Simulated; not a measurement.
# Angle-resolved view of monolayer Pb2Bi2Se5

Wanted: the bands by layer, the work function or ionisation potential, and valence spectra of monolayer Pb2Bi2Se5.

Calculated with an electronic-structure code; DFT, PBEsol, plane-wave PAW, default files, scalar-relativistic, in the first sound run; inputs show where later runs differ.

## Step 1: Set-up

It takes space group P-3m1 (No. 164, trigonal). The conventional cell has a = 4.247 Å, b = 4.247 Å, c = 17.152 Å, α = 90.00°, β = 90.00°, γ = 120.00°. Nearest to Bi lie 6 Se at 2.87 to 3.11 Å. Nearest to Pb lie 6 Se at 3.06 to 3.07 Å. Nearest to Se lie 3 Bi at 2.87 Å. Se has 6 Pb at 3.07 Å nearest. Nearest to Se lie 3 Pb at 3.06 Å and 3 Bi at 3.11 Å. Farther neighbours and most contacts between anions are not listed.

## Step 2: The crystal that the slab is cut from

The crystal itself, as given and without relaxation, is the reference for what the surface changes.

Contents of input.yaml:

```yaml
crystal:
  lattice:
    - [4.24691152, 0.0, 0.0]
    - [-2.12345576, 3.6779332639, 0.0]
    - [0.0, 0.0, 17.15173015]
  atoms:
    - { symbol: Bi, position: [0.0, 0.0, 0.32633497] }
    - { symbol: Bi, position: [0.0, 0.0, 0.67366503] }
    - { symbol: Pb, position: [0.6666666667, 0.3333333333, 0.89182714] }
    - { symbol: Pb, position: [0.3333333333, 0.6666666667, 0.10817286] }
    - { symbol: Se, position: [0.3333333333, 0.6666666667, 0.41330808] }
    - { symbol: Se, position: [0.0, 0.0, 0.0] }
    - { symbol: Se, position: [0.6666666667, 0.3333333333, 0.21466414] }
    - { symbol: Se, position: [0.3333333333, 0.6666666667, 0.78533586] }
    - { symbol: Se, position: [0.6666666667, 0.3333333333, 0.58669192] }
kpoints:
  mp_grid: { grid: [6, 6, 2] }
scf:
  occupations: { method: fermi_dirac, width: 0.02 }
  n_extra_bands: 4
hamiltonian:
  xc: pbesol
  pseudopotentials: { kind: paw }
output:
  forces: true
  stress: true
```

Run with:

```
dft run input.yaml --threads 4 --pin off --max-ram 14336MiB --backend cpu --events-out ev --progress --plain --runs-dir out
```

Numbers of over 12 decimals in the logs are rounded to 6 here.

What it wrote:

```text
scf.n_extra_bands = 4 over 69 filled bands (N_el = 138.0): the run solves 73 bands
Engine: dft, aarch64-unknown-linux-gnu
Pseudopotentials: kind: paw
Pseudopotential: Bi, paw, valence charge 15, recommended cutoff 420 eV (normal), Bi.paw
Pseudopotential: Pb, paw, valence charge 14, recommended cutoff 420 eV (normal), Pb.paw
Pseudopotential: Se, paw, valence charge 16, recommended cutoff 420 eV (normal), Se.paw
Functional definition: PBEsol
  exchange = pbesol_x
  correlation = pbesol_c
Crystal: 9 atoms, lattice volume = 267.908 Å³
Basis set: ecut = 420 eV, 5259 PW (Γ), exchange–correlation on 60×60×240 points (8 copies of the dense FFT grid, shifted against one another)
Bands: 73, of which v1, the nominal top of the filled ones, is band 69 counted from 1 (68 counted from 0)
Symmetry: 12 space group operations
Space group: P-3m1 (ITA 164), of the structure as read, at distance tolerance 6.4e-5 Å
k-points: 14 of 72
Non-local potential: Bi, projectors of the file, l = 0: 2, l = 1: 2, l = 2: 2, l = 3: 2
Non-local potential: Pb, projectors of the file, l = 0: 2, l = 1: 2, l = 2: 2, l = 3: 2
Non-local potential: Se, projectors of the file, l = 0: 2, l = 1: 2, l = 2: 3, l = 3: 1
PAW form: soft (Blöchl's): semilocal exchange-correlation on the pseudo side does not see the compensation charge
PAW frozen core: Bi, regenerated for the run's functional, and the local potential with it (the file was generated under x = pbe(κ = 0.804, μ = 0.219515), c = pbe(β = 0.066725))
PAW frozen core: Pb, regenerated for the run's functional, and the local potential with it (the file was generated under x = pbe(κ = 0.804, μ = 0.219515), c = pbe(β = 0.066725))
PAW frozen core: Se, regenerated for the run's functional, and the local potential with it (the file was generated under x = pbe(κ = 0.804, μ = 0.219515), c = pbe(β = 0.066725))
PAW one-centre angular grid: Bi, 590 points (default); XC on 64 Gauss nodes
PAW one-centre angular grid: Pb, 590 points (default); XC on 64 Gauss nodes
PAW one-centre angular grid: Se, 590 points (default); XC on 64 Gauss nodes
Initial density: superposition of atomic densities (neutral atoms: chi_scale 0, normalization atom), corrected by the library's trained network
Initial wavefunctions: pseudopotential atomic-orbital guess
Functional: x = pbesol(κ = 0.804, μ = 0.123457), c = pbesol(β = 0.046)
SCF iter   1: F=—  HF=-75118.889851 eV  |F-HF|=—  |Δ(HF+E_count)|=         —  Δρ=2.80e-3  dr2=6.83e-2  ethr=1.77e-3  ⟨swp⟩=6.1  Hψ=4153  notcnv=0
preconditioner: auto → Resta (q_TF=auto, 2.443 Å⁻¹)  ε∞=4.1  [insulator: Δε(μ)=0.503 eV  Ē_g=10.597 eV  σ=0.020 eV  W_gap=1.00  n_scr=66 (ndim 8)  ℏωp=18.7 eV  f_vac=0.051  D(μ)=0.00/eV (n_scr^D=0)  ε∞_Penn≈4.1]
SCF iter   2: F=—  HF=-75118.876955 eV  |F-HF|=—  |Δ(HF+E_count)|=   1.29e-2  Δρ=1.38e-3  dr2=3.55e-2  ethr=4.95e-5  ⟨swp⟩=2.4  Hψ=1523  notcnv=0
SCF iter   3: F=—  HF=-75118.874799 eV  |F-HF|=—  |Δ(HF+E_count)|=   2.16e-3  Δρ=7.99e-4  dr2=9.32e-3  ethr=2.57e-5  ⟨swp⟩=2.0  Hψ=1231  notcnv=0
SCF iter   4: F=—  HF=-75118.874241 eV  |F-HF|=—  |Δ(HF+E_count)|=   5.58e-4  Δρ=4.19e-4  dr2=1.48e-3  ethr=6.75e-6  ⟨swp⟩=1.9  Hψ=1061  notcnv=0
SCF iter   5: F=—  HF=-75118.874196 eV  |F-HF|=—  |Δ(HF+E_count)|=   4.46e-5  Δρ=1.50e-4  dr2=1.48e-4  ethr=1.07e-6  ⟨swp⟩=2.0  Hψ=1224  notcnv=0
SCF iter   6: F=—  HF=-75118.874224 eV  |F-HF|=—  |Δ(HF+E_count)|=   2.83e-5  Δρ=3.36e-5  dr2=5.51e-6  ethr=1.07e-7  ⟨swp⟩=2.0  Hψ=1708  notcnv=0
SCF iter   7: F=—  HF=-75118.873955 eV  |F-HF|=—  |Δ(HF+E_count)|=   2.69e-4  Δρ=1.32e-5  dr2=7.40e-7  ethr=3.99e-9  ⟨swp⟩=2.0  Hψ=1988  notcnv=0
SCF iter   8: F=-75118.873956 eV  HF=-75118.873956 eV  |F-HF|=6.47e-8  |Δ(HF+E_count)|=   9.54e-7  Δρ=4.65e-6  dr2=8.06e-8  ethr=7.25e-11  ⟨swp⟩=3.0  Hψ=4857  notcnv=0
SCF 1 converged in 8 iterations: F = -75118.873956 eV  dr2 = 8.06e-8
  greatest PAW one-centre occupation: 1.000 electrons in one spin orbital (limit 2), on the Se atom at site 8 (counted from 0), in its partial waves of l = 2
SCF converged after 8 iterations
Free energy (F): -75118.873956 eV
Harris-Foulkes:  -75118.873956 eV  (|F-HF|=6.47e-8)
Internal energy: -75118.873956 eV  (E = F + TS)
E sigma→0 (E₀):  -75118.873956 eV
Entropy (-TS):   -0.000000 eV (-0.000 meV/atom)
Fermi energy:    8.248287 eV
--- Per-component energies (eV) ---
  E_band       = -2290.443852
  E_kinetic    = 1766.312569
  E_local      = -18079.128027  (includes V_loc(G=0)·N_el)
  E_nonlocal   = -1131.563010
  E_hartree    = 8173.521757
  E_xc         = -1255.412781
  E_vxc        = -1043.660458  (∫ρ·V_xc dr)
  E_paw        = -50864.830016  (= ΣΔE_a)
  E_vpaw       = -149.441236  (= ΣTr[D̂ρ^β])
  E_aug_tail   = -0.003767  (compensation charges beyond the density's cutoff)
  E_ewald      = -13733.116671
  E_core_change = 5.345990  (= ΣΔE_core)
  E_smearing   = -0.000000  (= −TS)
  E_closure    = -0.000000  (closes the sum)
  Σ components = -75118.873956   (vs F -75118.873956, Δ=0.00e0)
--- Forces (eV/Å), atoms counted from 1 ---
  atom   1  Bi    -0.00000000     0.00000000    -0.08121682
  atom   2  Bi     0.00000000    -0.00000000     0.08121682
  atom   3  Pb     0.00000000    -0.00000000     0.01049725
  atom   4  Pb     0.00000000     0.00000000    -0.01049725
  atom   5  Se     0.00000000    -0.00000000    -0.02282477
  atom   6  Se     0.00000000     0.00000000     0.00000000
  atom   7  Se     0.00000000    -0.00000000    -0.01042519
  atom   8  Se    -0.00000000     0.00000000     0.01042519
  atom   9  Se     0.00000000     0.00000000     0.02282477
  max |Σ_I F_I| component: 4.63e-18 eV/Å
--- Stress (GPa, compression-positive) ---
       -1.643038       0.000000      -0.000000
       -0.000000      -1.643038      -0.000000
       -0.000000       0.000000      -1.622650
  P = ⅓ Tr σ = -1.6362 GPa (-16.362 kbar)
```

The job ended after 3.3 s (4 threads of Arm Neoverse V2, shared host; peak memory 0.91 GiB; 12 s of CPU time).

This step gave:

```
free energy         : -75118.8740 eV
Fermi energy        : 8.248 eV
gap by band count   : 0.5554 eV
symmetry operations : 12
pressure            : -1.636 GPa
```

At -1.6 GPa the cell is away from the equilibrium volume of this level: left free, it would shrink.

## Step 3: Relaxing the atoms

System of this step: Bi2Pb2Se5. The cell holds 9 atoms: 5 Se, 2 Bi and 2 Pb. Its edges and angles: a = 4.247 Å, b = 4.247 Å, c = 29.178 Å, α = 90.0°, β = 90.0°, γ = 120.0°. It derives from Bi2Pb2Se5. How the cell was made: sheets cut from a layered crystal; 1 sheet. Regions: L1, 1 atom (1 Se); L2, 1 atom (1 Bi); L3, 1 atom (1 Se); mid, 1 atom (1 Se); rest, 5 atoms (2 Pb, 2 Se and 1 Bi). Vacuum lies along c.

The cut or typed positions aren't at rest, and spectra shift with geometry, so the relaxation comes first. A dispersion term is on.

Contents of input.yaml:

```yaml
crystal:
  lattice:
    - [4.24691152, 0.0, 0.0]
    - [-2.12345576, 3.677933264, 0.0]
    - [0.0, 0.0, 29.1778973139]
  atoms:
    - { symbol: Se, position: [0.333333333, 0.666666667, 0.742956118] }
    - { symbol: Bi, position: [0.0, 0.0, 0.691830456] }
    - { symbol: Se, position: [0.666666667, 0.333333333, 0.62618666] }
    - { symbol: Pb, position: [0.333333333, 0.666666667, 0.563587574] }
    - { symbol: Se, position: [0.0, 0.0, 0.5] }
    - { symbol: Pb, position: [0.666666667, 0.333333333, 0.436412426] }
    - { symbol: Se, position: [0.333333333, 0.666666667, 0.37381334] }
    - { symbol: Bi, position: [0.0, 0.0, 0.308169544] }
    - { symbol: Se, position: [0.666666667, 0.333333333, 0.257043882] }
kpoints:
  mp_grid: { grid: [6, 6, 1] }
scf:
  occupations: { method: fermi_dirac, width: 0.02 }
  n_extra_bands: 9
hamiltonian:
  xc: pbesol
  pseudopotentials: { kind: paw }
  dispersion: d3bj
output:
  forces: true
  write_potential: true
  volumetric_format: []
relax:
  f_tol: 0.03
  max_steps: 45
  cell: { fix: [c, alpha, beta] }
```

What it wrote:

```text
[...]
Crystal: 9 atoms, lattice volume = 455.755 Å³
Basis set: ecut = 420 eV, 8887 PW (Γ), exchange–correlation on 60×60×400 points (8 copies of the dense FFT grid, shifted against one another)
Bands: 78, of which v1, the nominal top of the filled ones, is band 69 counted from 1 (68 counted from 0)
Symmetry: 12 space group operations
[...]
k-points: 7 of 36
[...]
SCF iter   1: F=—  HF=-75121.582749 eV  |F-HF|=—  |Δ(HF+E_count)|=         —  Δρ=2.31e-3  dr2=8.25e-2  ethr=1.77e-3  ⟨swp⟩=7.6  Hψ=2309  notcnv=0
[...]
SCF iter   8: F=-75121.566975 eV  HF=-75121.566975 eV  |F-HF|=1.42e-7  |Δ(HF+E_count)|=   7.42e-7  Δρ=4.30e-6  dr2=7.85e-8  ethr=7.25e-11  ⟨swp⟩=9.0  Hψ=4514  notcnv=0
SCF 1 converged in 8 iterations: F = -75121.566975 eV  dr2 = 7.85e-8
[...]
relax step   1: F+E_penalty+E_count = -75121.56697546 eV  Δ(F+E_penalty+E_count) = +0.000e0 eV  max|allowed force component| = 2.067e-1 eV/Å  Δτ_max = 0.0000 Å  P = -1.912 GPa  Ω = 455.755 Å³  fix = [c, alpha, beta]  reactions: c -1.661 GPa  (8 SCF iters, dr2 threshold 1.00e-7 eV, accepted)
Crystal: 9 atoms, lattice volume = 423.389 Å³
Basis set: ecut = 420 eV, 8209 PW (Γ), exchange–correlation on 60×60×400 points (8 copies of the dense FFT grid, shifted against one another)
[...]
iter 1 solved again at ethr=8.12e-5 eV; its pass at ethr=3.10e-3 eV (dr2=1.12e-1 eV) is discarded
[...]
SCF iter   8: F=-75121.701338 eV  HF=-75121.701338 eV  |F-HF|=3.07e-8  |Δ(HF+E_count)|=   3.82e-6  Δρ=5.07e-6  dr2=1.64e-7  ethr=6.52e-10  ⟨swp⟩=10.0  Hψ=4666  notcnv=0
SCF 2 converged in 8 iterations: F = -75121.701338 eV  dr2 = 1.64e-7
relax step   2: F+E_penalty+E_count = -75121.70133830 eV  Δ(F+E_penalty+E_count) = -1.344e-1 eV  max|allowed force component| = 1.651e-1 eV/Å  Δτ_max = 0.1935 Å  P = +1.221 GPa  Ω = 423.389 Å³  energy of the carried Pulay correction = +2.387e-3 eV  fix = [c, alpha, beta]  reactions: c +1.267 GPa  (8 SCF iters, dr2 threshold 9.00e-7 eV, accepted)
Crystal: 9 atoms, lattice volume = 432.498 Å³
Basis set: ecut = 420 eV, 8305 PW (Γ), exchange–correlation on 60×60×400 points (8 copies of the dense FFT grid, shifted against one another)
[...]
SCF iter   7: F=-75121.756611 eV  HF=-75121.756611 eV  |F-HF|=1.35e-7  |Δ(HF+E_count)|=   3.06e-6  Δρ=1.19e-5  dr2=4.97e-7  ethr=6.52e-10  ⟨swp⟩=9.7  Hψ=4705  notcnv=0
SCF 3 converged in 7 iterations: F = -75121.756611 eV  dr2 = 4.97e-7
relax step   3: F+E_penalty+E_count = -75121.75661073 eV  Δ(F+E_penalty+E_count) = -5.527e-2 eV  max|allowed force component| = 2.990e-2 eV/Å  Δτ_max = 0.1165 Å  P = -0.148 GPa  Ω = 432.498 Å³  energy of the carried Pulay correction = +1.686e-3 eV  fix = [c, alpha, beta]  reactions: c -0.199 GPa  (7 SCF iters, dr2 threshold 9.00e-7 eV, accepted)
[...]
relax step   4: F+E_penalty+E_count = -75121.75764976 eV  Δ(F+E_penalty+E_count) = -1.039e-3 eV  max|allowed force component| = 5.480e-3 eV/Å  Δτ_max = 0.0262 Å  P = -0.012 GPa  Ω = 432.432 Å³  energy of the carried Pulay correction = +1.691e-3 eV  fix = [c, alpha, beta]  reactions: c -0.006 GPa  (7 SCF iters, dr2 threshold 3.75e-8 eV, accepted)
[...]
SCF iter   1: F=—  HF=-75121.756002 eV  |F-HF|=—  |Δ(HF+E_count)|=         —  Δρ=4.35e-5  dr2=1.58e-6  ethr=8.21e-7  ⟨swp⟩=4.0  Hψ=3826  notcnv=0
eigensolver tolerance schedule: the retry pair's looser diagonalisation over-reported the residual by 718.35 of it (diagonalisation noise at 0.24 of the residual, at the tolerance the schedule requests for it); recorded, not acted on — ethr = c·dr2/N_el stays at c = 1.0e-1
[...]
SCF iter   2: F=—  HF=-75121.755940 eV  |F-HF|=—  |Δ(HF+E_count)|=   6.23e-5  Δρ=2.14e-5  dr2=3.73e-7  ethr=1.14e-9  ⟨swp⟩=3.3  Hψ=1203  notcnv=0
[...]
SCF iter   7: F=-75121.755940 eV  HF=-75121.755940 eV  |F-HF|=0.00e0  |Δ(HF+E_count)|=  8.73e-11  Δρ=9.18e-8  dr2=3.46e-11  ethr=1.00e-12  ⟨swp⟩=6.6  Hψ=3313  notcnv=0
SCF 5 converged in 7 iterations: F = -75121.755940 eV  dr2 = 3.46e-11
relax step   5: F+E_penalty+E_count = -75121.75593992 eV  Δ(F+E_penalty+E_count) = +1.710e-3 eV  max|allowed force component| = 5.609e-3 eV/Å  Δτ_max = 0.0000 Å  P = -0.012 GPa  Ω = 432.432 Å³  fix = [c, alpha, beta]  reactions: c -0.005 GPa  stress off target by 1.59e-2 GPa on what of the cell is left free  SCF on the basis re-selected at this cell (its energy is not comparable with the rows above)  (7 SCF iters)
basis re-selected at this cell: Δ(F+E_penalty+E_count) = +1.710e-3 eV, ΔP = -0.000 GPa vs the last step (what re-selecting the basis moved, of the pressure what is left beyond the Pulay correction that the steps carried, after the strain that the cell walked since its last selection, with what the two solves' SCF thresholds leave and, on support functions, any second-order correction that the steps lacked; it is no m [...]
SCF converged after 7 iterations
Free energy (F): -75121.755940 eV
[...]
Internal energy: -75121.755940 eV  (E = F + TS)
E sigma→0 (E₀):  -75121.755940 eV
Fermi energy:    3.066568 eV
[...]
--- Forces (eV/Å), atoms counted from 1 ---
  atom   1  Se     0.00000000     0.00000000     0.00560909
  atom   2  Bi    -0.00000000    -0.00000000    -0.00348088
  atom   3  Se     0.00000000     0.00000000    -0.00197026
  atom   4  Pb    -0.00000000    -0.00000000    -0.00355913
  atom   5  Se     0.00000000    -0.00000000     0.00000000
  atom   6  Pb    -0.00000000     0.00000000     0.00355913
  atom   7  Se    -0.00000000    -0.00000000     0.00197026
  atom   8  Bi     0.00000000     0.00000000     0.00348088
  atom   9  Se    -0.00000000    -0.00000000    -0.00560909
  max |Σ_I F_I| component: 3.01e-17 eV/Å
--- Stress (GPa, compression-positive) ---
       -0.015911       0.000000       0.000000
        0.000000      -0.015911       0.000000
        0.000000       0.000000      -0.005293
  P = ⅓ Tr σ = -0.0124 GPa (-0.124 kbar)
--- Band table (eV; the first three rows and the last of 7) ---
  k-point 0: bands = [... 65 lower, 1.7600, 1.8266, 2.0541, 2.6523, 3.4552, 4.2699, 4.8022, 4.8022, ... 5 higher]
  k-point 1: bands = [... 65 lower, 1.9063, 2.2004, 2.2838, 2.5847, 4.2001, 4.6091, 5.0118, 5.1613, ... 5 higher]
  k-point 2: bands = [... 65 lower, 1.3760, 1.7016, 1.9412, 2.6339, 4.0209, 4.7533, 5.2277, 5.2461, ... 5 higher]
  k-point 6: bands = [... 65 lower, 1.4752, 2.0682, 2.0682, 2.1210, 4.9064, 4.9064, 4.9878, 5.9865, ... 5 higher]
--- Relaxed structure (4 steps of the walk, 4 accepted, 1 SCFs on fresh bases) ---
  F+E_penalty+E_count = -75121.75593992 eV   max|allowed force component| = 5.609e-3 eV/Å   (the final SCF, on the basis selected at the relaxed cell)
  cell:  # Å, volume = 432.4324 Å³
    - [4.136822, 0.0, 0]
    - [-2.068411, 3.582593, 0]
    - [0, 0, 29.1778973139]
  atoms:
    - { symbol: Se, position: [0.333333, 0.666667, 0.740569] }
    - { symbol: Bi, position: [0, 0, 0.688449] }
    - { symbol: Se, position: [0.666667, 0.333333, 0.623651] }
    - { symbol: Pb, position: [0.333333, 0.666667, 0.562300] }
    - { symbol: Se, position: [0, 0, 0.500000] }
    - { symbol: Pb, position: [0.666667, 0.333333, 0.437700] }
    - { symbol: Se, position: [0.333333, 0.666667, 0.376349] }
    - { symbol: Bi, position: [0, 0, 0.311551] }
    - { symbol: Se, position: [0.666667, 0.333333, 0.259431] }
```

It took 17 s on 4 threads; peak memory 1.2 GiB; 67 s of CPU time.

Step by step:

| step | energy less that of the first step (eV) | largest force component (eV/Å) | pressure (GPa) | volume (Å³) |
| --- | --- | --- | --- | --- |
| 1 | 0.0000 | 0.2067 | -1.91 | 455.75 |
| 2 | -0.1344 | 0.1651 | 1.22 | 423.39 |
| 3 | -0.1896 | 0.0299 | -0.15 | 432.50 |
| 4 | -0.1907 | 0.0055 | -0.01 | 432.43 |
| 5* | -0.1890 | 0.0056 | -0.01 | 432.43 |

Relaxation steps marked * repeat the geometry before them on a plane-wave basis chosen anew for their cell, so energy and pressure can jump there.

The run keeps the 12 symmetry operations that it works with, so distortions that break them were not tested.

| cell as run | before | after | change |
| --- | --- | --- | --- |
| a (Å) | 4.247 | 4.137 | -2.6 % |
| b (Å) | 4.247 | 4.137 | -2.6 % |

The atoms that moved most (Å, along periodic axes as changes of fractional coordinates times the final cell, across vacuum about the mean position):

| atom | dx | dy | dz | length |
| --- | --- | --- | --- | --- |
| Bi2 | 0.000 | 0.000 | -0.099 | 0.099 |
| Bi8 | 0.000 | 0.000 | 0.099 | 0.099 |
| Se3 | 0.000 | 0.000 | -0.074 | 0.074 |
| Se7 | 0.000 | 0.000 | 0.074 | 0.074 |
| Se1 | 0.000 | 0.000 | -0.070 | 0.070 |
| Se9 | 0.000 | 0.000 | 0.070 | 0.070 |
| Pb4 | 0.000 | 0.000 | -0.038 | 0.038 |
| Pb6 | 0.000 | 0.000 | 0.038 | 0.038 |

This step gave:

| Quantity | Value |
| --- | --- |
| free energy | -75121.7559 eV |
| Fermi energy | 3.067 eV |
| pressure | -0.01237 GPa |
| gap on the k-mesh | 0.8030 eV |
| ionisation potential, upper face | 5.808 eV |
| upper vacuum level less the lowest empty level (Kohn–Sham affinity) | 5.005 eV |
| ionisation potential, lower face | 5.808 eV |

The relaxation ends with a largest force component of 0.0056 eV/Å.

(Part 1 of 4 ends here.)

[Logs are printed without paths, hosts, clocks, repeated set-up lines and the standing remarks that a program may print on its own settings, such as how far it seeks lower states.]

[Hosts, paths, dates, database ids (printed as entryN), source tags and the programs' standing remarks are cut or masked in the printed files.]

[Maps of the electrostatic potential energy from the program leave out the sawtooth potential of an applied field or a dipole correction, so their vacuum need not be flat; work functions include it.]
